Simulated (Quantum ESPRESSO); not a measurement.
# MnPt3: exchange couplings by hand from total energies

Can a spin model with two couplings foretell the energy of a further order of MnPt3?

Calculated with Quantum ESPRESSO 7.5; PBE; plane waves with GBRV 1.5 PBE potentials, no spin-orbit coupling.

**1. The structure**

Symmetry: Pm-3m, No. 221, cubic system. The conventional cell has a = 3.900 Å, b = 3.900 Å, c = 3.900 Å, α = 90.00°, β = 90.00°, γ = 90.00°. Nearest to Mn lie 12 Pt at 2.76 Å. Nearest to Pt lie 4 Mn at 2.76 Å and 8 Pt at 2.76 Å. Farther neighbours are not listed.

The cell comes from the Crystallography Open Database.

**2. The parallel order**

All energies count from this run.

pw.in reads:

```
&CONTROL
  calculation = 'scf'
  prefix = 'pwscf'
  outdir = './tmp'
  pseudo_dir = './pseudo'
  disk_io = 'nowf'
/
&SYSTEM
  ibrav = 0
  celldm(1) = 8
  nat = 4
  ntyp = 2
  ecutwfc = 40
  ecutrho = 280
  nbnd = 43
  occupations = 'smearing'
  smearing = 'fd'
  degauss = 0.00367493
  nspin = 2
  starting_magnetization(1) = 0.2333
  starting_magnetization(2) = 0
/
&ELECTRONS
  conv_thr = 8d-09
  electron_maxstep = 150
  mixing_beta = 0.3
/
ATOMIC_SPECIES
Mn     54.9380 mn_pbe_v1.5.uspp.F.UPF
Pt    195.0840 pt_pbe_v1.4.uspp.F.UPF
CELL_PARAMETERS alat
   0.9212414857551    0.0000000000000    0.0000000000000
   0.0000000000000    0.9212414857551    0.0000000000000
   0.0000000000000    0.0000000000000    0.9212414857551
ATOMIC_POSITIONS crystal
Mn      0.0000000000    0.0000000000    0.0000000000
Pt      0.0000000000    0.5000000000    0.5000000000
Pt      0.5000000000    0.0000000000    0.5000000000
Pt      0.5000000000    0.5000000000    0.0000000000
K_POINTS automatic
8 8 8 0 0 0
```

Command:

```
> OMP_NUM_THREADS=1 mpirun -n 4 pw.x -nk 4 -in pw.in > pw.out
```

Output:

```text
Program PWSCF v.7.5 starts
     [... lines left out ...]
     number of atoms/cell      =            4
     [... lines left out ...]
     number of electrons       =        63.00
     number of Kohn-Sham states=           43
     kinetic-energy cutoff     =      40.0000  Ry
     charge density cutoff     =     280.0000  Ry
     scf convergence threshold =      8.0E-09
     [... lines left out ...]
     48 Sym. Ops., with inversion, found
     [... lines left out ...]
     number of k points=    35  Fermi-Dirac smearing, width (Ry)=  0.0037
     [... lines left out ...]
     iteration # 14     ecut=    40.00 Ry     beta= 0.30
     [... lines left out ...]
     Magnetic moment per site  (integrated on atomic sphere of radius R)
     atom   1 (R=0.269)  charge= 13.6827  magn=  3.7752
     atom   2 (R=0.269)  charge= 14.0354  magn=  0.1465
     atom   3 (R=0.269)  charge= 14.0354  magn=  0.1465
     atom   4 (R=0.269)  charge= 14.0354  magn=  0.1465
     [... lines left out ...]
     the Fermi energy is    20.7614 ev
!    total energy              =    -843.39862411 Ry
     estimated scf accuracy    <          7.0E-09 Ry
     smearing contrib. (-TS)   =      -0.00152020 Ry
     [... lines left out ...]
     total magnetization       =     4.21 Bohr mag/cell
     absolute magnetization    =     4.48 Bohr mag/cell
     convergence has been achieved in  14 iterations
   JOB DONE.
```

Elapsed: 20 s, on 4 MPI ranks of Intel Xeon Platinum 8375C at 2.90GHz (Ice Lake), shared host; peak memory 0.47 GiB.

Spin moment in the atom's sphere by atom:

```
atom  spin moment in the atom's sphere (μB)
 Mn1                                   3.78
 Pt2                                   0.15
 Pt3                                   0.15
 Pt4                                   0.15
```

This step gave:

```yaml
smearing_term_ts: 0.02068 eV
magnetization: 4.215 μB
absolute_magnetization: 4.481 μB
final_state: ferromagnetic
```

**3. The orders used for the fit**

The other orders were run with the same settings, on meshes that hold the same points. Free energies are divided by the number of Mn atoms; q is in fractions of the reciprocal vectors of the first run's cell.

```
              order  atoms   mesh  free energy (eV)    eV per Mn  largest moment (μB)
                F +      4  8×8×8       -11475.0229  -11475.0229                 3.78
AF q=(0,1/2,1/2) +-      8  8×4×8       -22949.9922  -11474.9961                 3.76
  AF q=(0,0,1/2) +-      8  8×8×4       -22949.9684  -11474.9842                 3.75
```

**4. Counting neighbours**

With E = −Σ J e_i·e_j over ordered pairs of unit vectors, turning a neighbour from parallel to opposed costs 2J a Mn atom. So an order lies 2 Σ n J over the parallel one, n being the opposed neighbours in each shell.

```csv
shell,distance (Å),neighbours,"opposed in AF q=(0,1/2,1/2) +-","opposed in AF q=(0,0,1/2) +-","opposed in AF q=(1/2,1/2,1/2) +-"
J1,3.90,6,4,2,6
J2,5.52,12,8,8,0
J3,6.75,8,0,8,8
```

Only J1 and J2 are kept.

**5. Solving**

```
2 × 4 × J1 + 2 × 8 × J2 = +26.8 meV    (AF q=(0,1/2,1/2) +-)
2 × 2 × J1 + 2 × 8 × J2 = +38.7 meV    (AF q=(0,0,1/2) +-)
J1 = -2.98 meV
J2 = +3.16 meV
```

**6. The test**

The couplings now give the orders that were left out:

```
2 × 6 × (-2.98) = -35.8 meV    (AF q=(1/2,1/2,1/2) +-)
```

The runs themselves:

| order | atoms | mesh | free energy (eV) | eV per Mn | largest moment (μB) | over the parallel order (meV) | foretold (meV) |
| --- | --- | --- | --- | --- | --- | --- | --- |
| AF q=(1/2,1/2,1/2) +- | 8 | 4×8×8 | -22949.6356 | -11474.8178 | 3.75 | +205.1 | -35.8 |

**7. Summary of results**

```
J1 (Mn–Mn at 3.90 Å)                : -2.98 meV
J2 (Mn–Mn at 5.52 Å)                : 3.16 meV
largest miss on the orders left out : 241 meV
```

The model misses the order left out by 241 meV, 117 % of the largest energy difference, so it fails: these couplings alone don't describe the crystal. The largest moment changes by 0.71 % between the orders. Shells that were dropped are folded into the couplings or show in the miss.

[Logs and program files are shortened in this print: banners, set-up blocks, solver, clock and traceback lines can be left out without a mark of their own.]

[Logs are printed without paths, hosts, clocks, repeated set-up lines and the standing remarks that a program may print on its own settings, such as how far it seeks lower states.]

[Hosts, paths, dates, database ids (printed as entryN), source tags and the programs' standing remarks are cut or masked in the printed files.]

[Where a cell is said to come from a database of computed structures, the database is the Materials Project.]
